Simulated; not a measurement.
## Ga2S3 (Cc): As_S-Pd_Ga, q = −2

Wanted: the geometry of As_S-Pd_Ga at charge −2 in Ga2S3 (Cc), and the states that it brings. We take a cell of 40 host atoms with 1 S and 1 Ga taken out and 1 As and 1 Pd put in.

Calculated with an electronic-structure code; plane-wave PAW DFT, LDA; relaxation and single points of a defect supercell at fixed charge in a uniform background.

**1. Set-up**

The cell holds 40 atoms: 15 Ga, 1 Pd, 23 S and 1 As. Cell: a = 9.365 Å, b = 9.454 Å, c = 12.612 Å, α = 47.6°, β = 89.7°, γ = 84.2°. It derives from Ga2S3 (space group Cc). Nearest the centre at fractional (0.606, 0.337, 0.641): Pd16 at 1.08 Å, As36 at 1.12 Å, Ga7 at 2.67 Å, S32 at 2.84 Å, S24 at 2.89 Å, S28 at 2.92 Å, S20 at 3.41 Å, Ga2 at 3.52 Å. The cell carries charge −2.

Known beforehand: the electronic dielectric constant, principal values (6.44, 6.55, 6.71), and the static one, principal values (8.73, 9.36, 13.44), computed on the host (DFPT, LDA).

The cell's shortest repeat is 9.4 Å.

**2. Relaxation, LDA**

Each atom starts 0.08 Å or so off its site in a random direction. Forces are taken at the zone centre alone. The cell holds 2 electrons more than the neutral one, with a uniform background that keeps it neutral on the whole.

A first try with fixed occupations did not converge (60 cycles in all, 12 s). This run has a Fermi–Dirac width of 0.01 eV.

File qm2.relax_smeared/input.yaml:

```yaml
crystal:
  lattice:
    - [-3.55672039, 6.29346998, 5.95333938]
    - [7.37331524, 0.0, 5.91756461]
    - [10.93003563, 6.29346998, -0.03577476]
  atoms:
    - { symbol: Ga, position: [0.32585055, 0.05484746, 0.24248545] }
    - { symbol: Ga, position: [0.32585055, 0.05484746, 0.74248545] }
    - { symbol: Ga, position: [0.82585055, 0.55484746, 0.24248545] }
    - { symbol: Ga, position: [0.82585055, 0.55484746, 0.74248545] }
    - { symbol: Ga, position: [0.00751455, 0.87318346, 0.42414945] }
    - { symbol: Ga, position: [0.00751455, 0.87318346, 0.92414945] }
    - { symbol: Ga, position: [0.50751455, 0.37318346, 0.42414945] }
    - { symbol: Ga, position: [0.50751455, 0.37318346, 0.92414945] }
    - { symbol: Ga, position: [0.00622654, 0.36634124, 0.0899549] }
    - { symbol: Ga, position: [0.00622654, 0.36634124, 0.5899549] }
    - { symbol: Ga, position: [0.50622654, 0.86634124, 0.0899549] }
    - { symbol: Ga, position: [0.50622654, 0.86634124, 0.5899549] }
    - { symbol: Ga, position: [0.1600451, 0.71252269, 0.24377346] }
    - { symbol: Ga, position: [0.1600451, 0.71252269, 0.74377346] }
    - { symbol: Ga, position: [0.6600451, 0.21252269, 0.24377346] }
    - { symbol: Ga, position: [0.6600451, 0.21252269, 0.74377346] }
    - { symbol: S, position: [0.36668564, 0.12744269, 0.0318608] }
    - { symbol: S, position: [0.36668564, 0.12744269, 0.5318608] }
    - { symbol: S, position: [0.86668564, 0.62744269, 0.0318608] }
    - { symbol: S, position: [0.86668564, 0.62744269, 0.5318608] }
    - { symbol: S, position: [0.2181392, 0.77598912, 0.38331436] }
    - { symbol: S, position: [0.2181392, 0.77598912, 0.88331436] }
    - { symbol: S, position: [0.7181392, 0.27598912, 0.38331436] }
    - { symbol: S, position: [0.7181392, 0.27598912, 0.88331436] }
    - { symbol: S, position: [0.04362579, 0.44373242, 0.37583688] }
    - { symbol: S, position: [0.04362579, 0.44373242, 0.87583688] }
    - { symbol: S, position: [0.54362579, 0.94373242, 0.37583688] }
    - { symbol: S, position: [0.54362579, 0.94373242, 0.87583688] }
    - { symbol: S, position: [0.37416312, 0.61319509, 0.20637421] }
    - { symbol: S, position: [0.37416312, 0.61319509, 0.70637421] }
    - { symbol: S, position: [0.87416312, 0.11319509, 0.20637421] }
    - { symbol: S, position: [0.87416312, 0.11319509, 0.70637421] }
    - { symbol: S, position: [0.046614, 0.96963067, 0.03686751] }
    - { symbol: S, position: [0.046614, 0.96963067, 0.53686751] }
    - { symbol: S, position: [0.546614, 0.46963067, 0.03686751] }
    - { symbol: S, position: [0.546614, 0.46963067, 0.53686751] }
    - { symbol: S, position: [0.21313249, 0.30311219, 0.203386] }
    - { symbol: S, position: [0.21313249, 0.30311219, 0.703386] }
    - { symbol: S, position: [0.71313249, 0.80311219, 0.203386] }
    - { symbol: S, position: [0.71313249, 0.80311219, 0.703386] }
  supercell: [1, 1, 1]
  defects:
    - { substitution: { at: 35, symbol: As } }
    - { substitution: { at: 15, symbol: Pd } }
total_charge: -2
basis:
  ecutwfc: 420
  xc_grid: 2
hamiltonian:
  xc: lda
kpoints:
  mp_grid: { grid: [1, 1, 1] }
scf:
  occupations: { method: fermi_dirac, width: 0.01 }
  max_iter: 60
output:
  forces: true
  charged_corrections:
    epsilon: [[6.45, 0.0, -0.06], [0.0, 6.55, 0.0], [-0.06, 0.0, 6.7]]
    static_epsilon: [[9.5, 0.0, -1.74], [0.0, 9.36, 0.0], [-1.74, 0.0, 12.67]]
    defect_position: [0.605688, 0.336984, 0.640675]
relax:
  f_tol: 0.02
  max_steps: 80
  random_displacement: { amplitude: 0.08, seed: 5217 }
checkpoint:
  write: "../qm2.relax_smeared.run"
  compress: false
  write_wavefunctions: true
  write_every: 100000
```

Run with:

```sh
$ dft run input.yaml --threads 4 --pin off --max-ram 6594MiB --backend cpu --events-out ev --progress --plain --runs-dir out
```

Numbers of over 12 decimals in the logs are rounded to 6 here.

The log of the run:

```text
[... repeated set-up lines and file paths are left out, and long positions are rounded to six places ...]
Engine: dft, aarch64-unknown-linux-gnu
Pseudopotentials: kind: paw
Pseudopotential: Ga, paw, valence charge 13, recommended cutoff 420 eV (normal), Ga.paw
Pseudopotential: Pd, paw, valence charge 18, recommended cutoff 420 eV (normal), Pd.paw
Pseudopotential: S, paw, valence charge 6, recommended cutoff 420 eV (normal), S.paw
Pseudopotential: As, paw, valence charge 15, recommended cutoff 420 eV (normal), As.paw
Functional definition: SPW92
  exchange = slater_x
  correlation = pw_c
Crystal: 40 atoms, lattice volume = 817.433 Å³
Basis set: ecut = 420 eV, 15993 PW (Γ), exchange–correlation on 128×128×180 points (8 copies of the dense FFT grid, shifted against one another)
Bands: 224, of which v1, the nominal top of the filled ones, is band 184 counted from 1 (183 counted from 0)
Symmetry: 1 space group operations
k-points: 1
Non-local potential: Ga, projectors of the file, l = 0: 2, l = 1: 2, l = 2: 3, l = 3: 1
Non-local potential: Pd, projectors of the file, l = 0: 2, l = 1: 2, l = 2: 2, l = 3: 1
Non-local potential: S, projectors of the file, l = 0: 2, l = 1: 2, l = 2: 2
Non-local potential: As, projectors of the file, l = 0: 2, l = 1: 2, l = 2: 3, l = 3: 1
PAW form: soft (Blöchl's): semilocal exchange-correlation on the pseudo side does not see the compensation charge
PAW frozen core: Ga, regenerated for the run's functional, and the local potential with it (the file was generated under x = pbe(κ = 0.804, μ = 0.219515), c = pbe(β = 0.066725))
PAW frozen core: Pd, regenerated for the run's functional, and the local potential with it (the file was generated under x = pbe(κ = 0.804, μ = 0.219515), c = pbe(β = 0.066725))
PAW frozen core: S, regenerated for the run's functional, and the local potential with it (the file was generated under x = pbe(κ = 0.804, μ = 0.219515), c = pbe(β = 0.066725))
PAW frozen core: As, regenerated for the run's functional, and the local potential with it (the file was generated under x = pbe(κ = 0.804, μ = 0.219515), c = pbe(β = 0.066725))
PAW one-centre angular grid: Ga, 590 points (default); XC on 64 Gauss nodes
PAW one-centre angular grid: Pd, 590 points (default); XC on 64 Gauss nodes
PAW one-centre angular grid: S, 110 points (default); XC on 64 Gauss nodes
PAW one-centre angular grid: As, 590 points (default); XC on 64 Gauss nodes
Initial density: superposition of atomic densities (neutral atoms scaled as one to the charged cell's electrons: chi_scale 0, normalization atom), corrected by the library's trained network
Initial wavefunctions: pseudopotential atomic-orbital guess
Functional: x = slater, c = lda
SCF iter   1: F=—  HF=-87230.647579 eV  |F-HF|=—  |Δ(HF+E_count)|=         —  Δρ=2.38e-2  dr2=3.30e0  ethr=1.77e-3  ⟨swp⟩=6.0  Hψ=852  notcnv=0  defer=7
preconditioner: auto → LDOS  [insulator: Δε(μ)=0.096 eV  Ē_g=13.109 eV  σ=0.010 eV  W_gap=0.98  n_scr=196 (ndim 8)  ℏωp=24.3 eV  f_vac=0.015  D(μ)=3.20/eV (n_scr^D=6)  ε∞_Penn≈4.4  β→1.0]
SCF iter   2: F=—  HF=-87231.328139 eV  |F-HF|=—  |Δ(HF+E_count)|=   6.81e-1  Δρ=2.53e-2  dr2=4.86e0  ethr=8.98e-4  ⟨swp⟩=3.0  Hψ=453  notcnv=0  defer=34
SCF iter   3: F=—  HF=-87229.470346 eV  |F-HF|=—  |Δ(HF+E_count)|=    1.86e0  Δρ=4.08e-3  dr2=1.70e-1  ethr=8.98e-4  ⟨swp⟩=3.0  Hψ=373  notcnv=0  defer=34
SCF iter   4: F=—  HF=-87229.424426 eV  |F-HF|=—  |Δ(HF+E_count)|=   4.59e-2  Δρ=2.59e-3  dr2=4.65e-2  ethr=4.63e-5  ⟨swp⟩=2.0  Hψ=448  notcnv=0  defer=34
SCF iter   5: F=—  HF=-87229.424761 eV  |F-HF|=—  |Δ(HF+E_count)|=   3.35e-4  Δρ=3.79e-3  dr2=9.25e-2  ethr=1.26e-5  ⟨swp⟩=2.0  Hψ=379  notcnv=0  defer=34
SCF iter   6: F=—  HF=-87229.418889 eV  |F-HF|=—  |Δ(HF+E_count)|=   5.87e-3  Δρ=5.93e-4  dr2=3.25e-3  ethr=1.26e-5  ⟨swp⟩=2.0  Hψ=273  notcnv=0  defer=34
SCF iter   7: F=—  HF=-87229.419921 eV  |F-HF|=—  |Δ(HF+E_count)|=   1.03e-3  Δρ=9.06e-4  dr2=5.74e-3  ethr=8.84e-7  ⟨swp⟩=2.0  Hψ=267  notcnv=0  defer=34
SCF iter   8: F=—  HF=-87229.419652 eV  |F-HF|=—  |Δ(HF+E_count)|=   2.70e-4  Δρ=4.80e-4  dr2=1.66e-3  ethr=8.84e-7  ⟨swp⟩=2.0  Hψ=268  notcnv=0  defer=34
SCF iter   9: F=—  HF=-87229.419541 eV  |F-HF|=—  |Δ(HF+E_count)|=   1.11e-4  Δρ=6.17e-5  dr2=3.36e-5  ethr=4.50e-7  ⟨swp⟩=2.0  Hψ=191  notcnv=0  defer=34
SCF iter  10: F=-87229.419539 eV  HF=-87229.419543 eV  |F-HF|=4.66e-6  |Δ(HF+E_count)|=   2.45e-6  Δρ=2.71e-5  dr2=6.35e-6  ethr=2.72e-9  ⟨swp⟩=4.0  Hψ=778  notcnv=0
SCF 1 converged in 10 iterations: F = -87229.419539 eV  dr2 = 6.35e-6
  greatest PAW one-centre occupation: 0.999 electrons in one spin orbital (limit 2), on the As atom at site 35 (counted from 0), in its partial waves of l = 2
relax step   1: F+E_penalty+E_count = -87229.41953879 eV  Δ(F+E_penalty+E_count) = +0.000e0 eV  max|allowed force component| = 1.990e0 eV/Å  Δτ_max = 0.0000 Å  (10 SCF iters, dr2 threshold 1.00e-5 eV, accepted)
[... the SCF cycles and remarks between the steps are left out from here to the last step ...]
relax step   2: F+E_penalty+E_count = -87230.88525749 eV  Δ(F+E_penalty+E_count) = -1.466e0 eV  max|allowed force component| = 7.729e-1 eV/Å  Δτ_max = 0.1985 Å  (7 SCF iters, dr2 threshold 1.00e-4 eV, accepted)
relax step   3: F+E_penalty+E_count = -87231.08709863 eV  Δ(F+E_penalty+E_count) = -2.018e-1 eV  max|allowed force component| = 6.125e-1 eV/Å  Δτ_max = 0.2000 Å  (6 SCF iters, dr2 threshold 3.73e-5 eV, accepted)
relax step   4: F+E_penalty+E_count = -87231.37674881 eV  Δ(F+E_penalty+E_count) = -2.897e-1 eV  max|allowed force component| = 4.969e-1 eV/Å  Δτ_max = 0.1440 Å  (6 SCF iters, dr2 threshold 5.66e-5 eV, accepted)
relax step   5: F+E_penalty+E_count = -87231.50027082 eV  Δ(F+E_penalty+E_count) = -1.235e-1 eV  max|allowed force component| = 2.713e-1 eV/Å  Δτ_max = 0.1371 Å  (6 SCF iters, dr2 threshold 1.00e-4 eV, accepted)
relax step   6: F+E_penalty+E_count = -87231.58260743 eV  Δ(F+E_penalty+E_count) = -8.234e-2 eV  max|allowed force component| = 2.437e-1 eV/Å  Δτ_max = 0.1742 Å  (7 SCF iters, dr2 threshold 2.19e-5 eV, accepted)
relax step   7: F+E_penalty+E_count = -87231.61251040 eV  Δ(F+E_penalty+E_count) = -2.990e-2 eV  max|allowed force component| = 1.879e-1 eV/Å  Δτ_max = 0.0554 Å  (6 SCF iters, dr2 threshold 1.77e-5 eV, accepted)
relax step   8: F+E_penalty+E_count = -87231.63490624 eV  Δ(F+E_penalty+E_count) = -2.240e-2 eV  max|allowed force component| = 1.327e-1 eV/Å  Δτ_max = 0.0973 Å  (6 SCF iters, dr2 threshold 2.10e-5 eV, accepted)
[...]
SCF iter   5: F=—  HF=-87231.710126 eV  |F-HF|=—  |Δ(HF+E_count)|=   3.16e-6  Δρ=8.90e-6  dr2=8.13e-7  ethr=6.70e-9  ⟨swp⟩=2.0  Hψ=373  notcnv=0  defer=34
SCF iter   6: F=—  HF=-87231.710126 eV  |F-HF|=—  |Δ(HF+E_count)|=   1.14e-7  Δρ=3.71e-6  dr2=1.29e-7  ethr=2.21e-10  ⟨swp⟩=2.0  Hψ=370  notcnv=0  defer=34
SCF iter   7: F=-87231.710126 eV  HF=-87231.710126 eV  |F-HF|=1.10e-8  |Δ(HF+E_count)|=   5.79e-9  Δρ=1.29e-6  dr2=1.59e-8  ethr=2.72e-11  ⟨swp⟩=4.0  Hψ=701  notcnv=0
SCF 20 converged in 7 iterations: F = -87231.710126 eV  dr2 = 1.59e-8
relax step  20: F+E_penalty+E_count = -87231.71012575 eV  Δ(F+E_penalty+E_count) = -3.437e-4 eV  max|allowed force component| = 1.637e-2 eV/Å  Δτ_max = 0.0123 Å  (7 SCF iters, accepted)
NSCF: frozen V_eff on 1 k-points
the band table was solved once a step of the walk had ended and its energy, with any forces and stress, was formed, with the checks that follow a solve (859 applications of the Hamiltonian). They found nothing against the state; [...]
SCF converged after 7 iterations
Free energy (F): -87231.710126 eV
Harris-Foulkes:  -87231.710126 eV  (|F-HF|=1.10e-8)
Internal energy: -87231.710126 eV  (E = F + TS)
E sigma→0 (E₀):  -87231.710126 eV
Fermi energy:    7.650427 eV
--- Per-component energies (eV) ---
  E_band       = -1812.481359
  E_kinetic    = 4860.321205
  E_local      = -42969.732162  (includes V_loc(G=0)·N_el)
  E_nonlocal   = 6668.399513
  E_hartree    = 19664.172330
  E_xc         = -3511.886974
  E_vxc        = -3213.388984  (∫ρ·V_xc dr)
  E_paw        = -47179.924718  (= ΣΔE_a)
  E_vpaw       = -6486.430233  (= ΣTr[D̂ρ^β])
  E_aug_tail   = -0.001709  (compensation charges beyond the density's cutoff)
  E_ewald      = -24795.264316
  E_core_change = 32.206706  (= ΣΔE_core)
  E_smearing   = -0.000000  (= −TS)
  E_closure    = 0.000000  (closes the sum)
  E_deformation_potential = -25.789454  (in the stress; not in F)
  Σ components = -87231.710126   (vs F -87231.710126, Δ=0.00e0)
--- Forces (eV/Å), atoms counted from 1 ---
  atom   1  Ga     0.00022147    -0.00076101     0.00114294
  atom   2  Ga     0.00820145    -0.00440487    -0.00691580
  atom   3  Ga    -0.00175797     0.00597847    -0.00312671
  atom   4  Ga     0.00133839    -0.00294472     0.00210568
  atom   5  Ga    -0.00087284    -0.00209596    -0.00012689
  atom   6  Ga    -0.00160559    -0.00378630    -0.00021503
  atom   7  Ga     0.00567778    -0.00835166     0.00313372
  atom   8  Ga    -0.00148806     0.00240705     0.00034710
  atom   9  Ga    -0.00097096     0.00115851     0.00095799
  atom  10  Ga     0.00411135     0.00390500    -0.00329351
  atom  11  Ga    -0.00093752    -0.00256038    -0.00520560
  atom  12  Ga     0.00071915     0.00399385     0.00092668
  atom  13  Ga    -0.00452841     0.00111577     0.00018283
  atom  14  Ga     0.00253424    -0.00104849     0.00403711
  atom  15  Ga     0.00197602     0.00574557     0.00378068
  atom  16  Pd     0.00948570     0.00109931     0.00085080
  atom  17  S      0.00025679     0.00019166     0.00526408
  atom  18  S     -0.00341452    -0.00485543    -0.00048626
  atom  19  S      0.00172863    -0.00152108     0.00057322
  atom  20  S     -0.00005596     0.00335095    -0.00309494
  atom  21  S      0.00478208    -0.00149703    -0.00218924
  atom  22  S     -0.00209825    -0.00190479     0.00174098
  atom  23  S     -0.00473612     0.00054598     0.00437751
  atom  24  S      0.00322820     0.00749035    -0.00356930
  atom  25  S     -0.00190346    -0.00614810    -0.00283041
  atom  26  S      0.00061309    -0.00379973    -0.00052959
  atom  27  S      0.00090367    -0.00002858    -0.00011956
  atom  28  S     -0.00478821     0.00956792    -0.00358799
  atom  29  S      0.00124245     0.00253668     0.00048006
  atom  30  S      0.00175884    -0.00337067     0.00268173
  atom  31  S      0.00097253     0.00012239    -0.00037752
  atom  32  S     -0.00634231     0.00971181     0.00251870
  atom  33  S     -0.00014238     0.00106606    -0.00023246
  atom  34  S      0.00399536     0.00078022    -0.00003884
  atom  35  S      0.00072031    -0.00342483     0.00332224
  atom  36  As    -0.01637247    -0.00458936     0.00763124
  atom  37  S      0.00170618     0.00075513    -0.00069602
  atom  38  S     -0.00591680    -0.00483028    -0.01055736
  atom  39  S      0.00025275    -0.00048624    -0.00076020
  atom  40  S      0.00152097     0.00089562     0.00188730
  max |Σ_I F_I| component: 1.56e-5 eV/Å
--- Charged-cell corrections in eV (Makov–Payne, q = -2.000 e, ε = [[9.500, 0.000, -1.740], [0.000, 9.360, 0.000], [-1.740, 0.000, 12.670]]) ---
  F (periodic)     = -87231.710126  (uncorrected; the corrections below are reported, never added to it)
  E_corr1          = +0.843150  (monopole, q²α_M/2ε̄L, of the cell on which ε is isotropic)
  F Makov-Payne    = -87230.866976  (F + E_corr1; no measured alignment; for a localised charge, not one spread in a band: unchecked)
  no potential alignment in this run, which stands beside a crystal: run the host's input off dft write-host-input, and read the two finished runs by dft place-levels (neither reads a slab, a wire or a sheet, whose cell leaves a vacuum)
--- Band table (eV) ---
  k-point 0: bands = ["-76.8918", "-42.8584", "-42.6761", "-42.5997", [... 216 left out ...] "11.8892", "11.9569", "12.0481", "12.1467"]
--- Relaxed structure (20 steps of the walk, 20 accepted, 0 SCFs on fresh bases) ---
  F+E_penalty+E_count = -87231.71012575 eV   max|allowed force component| = 1.637e-2 eV/Å
  atoms:
    - { symbol: Ga, position: [0.324205, 0.051435, 0.241397] }
    - { symbol: Ga, position: [0.353472, 0.024177, 0.757473] }
    - { symbol: Ga, position: [0.824524, 0.552441, 0.249394] }
    - { symbol: Ga, position: [0.819399, 0.539046, 0.753713] }
    - { symbol: Ga, position: [-0.002419, 0.878218, 0.421182] }
    - { symbol: Ga, position: [0.002266, 0.891763, 0.915047] }
    - { symbol: Ga, position: [0.551055, 0.294621, 0.495666] }
    - { symbol: Ga, position: [0.515181, 0.358339, 0.931749] }
    - { symbol: Ga, position: [0.002602, 0.366838, 0.095295] }
    - { symbol: Ga, position: [0.032150, 0.361133, 0.592403] }
    - { symbol: Ga, position: [0.500179, 0.847985, 0.093279] }
    - { symbol: Ga, position: [0.503732, 0.851150, 0.595892] }
    - { symbol: Ga, position: [0.165232, 0.722958, 0.228814] }
    - { symbol: Ga, position: [0.153903, 0.719182, 0.744747] }
    - { symbol: Ga, position: [0.652926, 0.211067, 0.248207] }
    - { symbol: Pd, position: [0.641219, 0.227852, 0.708713] }
    - { symbol: S, position: [0.369578, 0.118492, 0.034828] }
    - { symbol: S, position: [0.374325, 0.112223, 0.537207] }
    - { symbol: S, position: [0.868348, 0.629955, 0.037156] }
    - { symbol: S, position: [0.883662, 0.611512, 0.545618] }
    - { symbol: S, position: [0.203094, 0.789237, 0.372581] }
    - { symbol: S, position: [0.212547, 0.778217, 0.884191] }
    - { symbol: S, position: [0.731866, 0.262689, 0.387736] }
    - { symbol: S, position: [0.708605, 0.277905, 0.871271] }
    - { symbol: S, position: [0.046208, 0.454576, 0.370090] }
    - { symbol: S, position: [0.039368, 0.449779, 0.880189] }
    - { symbol: S, position: [0.540878, 0.935082, 0.379448] }
    - { symbol: S, position: [0.562468, 0.922598, 0.888426] }
    - { symbol: S, position: [0.361045, 0.616585, 0.191137] }
    - { symbol: S, position: [0.368560, 0.603368, 0.721764] }
    - { symbol: S, position: [0.864015, 0.118684, 0.202769] }
    - { symbol: S, position: [0.883506, 0.135126, 0.699876] }
    - { symbol: S, position: [0.028439, 0.977527, 0.037301] }
    - { symbol: S, position: [0.054219, 0.974874, 0.529996] }
    - { symbol: S, position: [0.538710, 0.463009, 0.041958] }
    - { symbol: As, position: [0.476881, 0.508415, 0.525295] }
    - { symbol: S, position: [0.214263, 0.299284, 0.204316] }
    - { symbol: S, position: [0.263235, 0.316003, 0.676367] }
    - { symbol: S, position: [0.689337, 0.761621, 0.242905] }
    - { symbol: S, position: [0.715691, 0.806693, 0.694243] }
```

Wall time 61 s (4 threads of Arm Neoverse V2, shared host); peak memory 0.95 GiB; 3.7 min of CPU time.

(Continued in part 2 of 2.)

[Logs are printed without paths, hosts, clocks, repeated set-up lines and the standing remarks that a program may print on its own settings, such as how far it seeks lower states.]

[Hosts, paths, dates, database ids (printed as entryN), source tags and the programs' standing remarks are cut or masked in the printed files.]

[A defect's name tells the site on which it was built; relaxed atoms can leave that site.]

[For some hosts the program warned that the k-mesh of the response run may be too coarse for force constants and the static dielectric constant; such warnings are not shown here.]
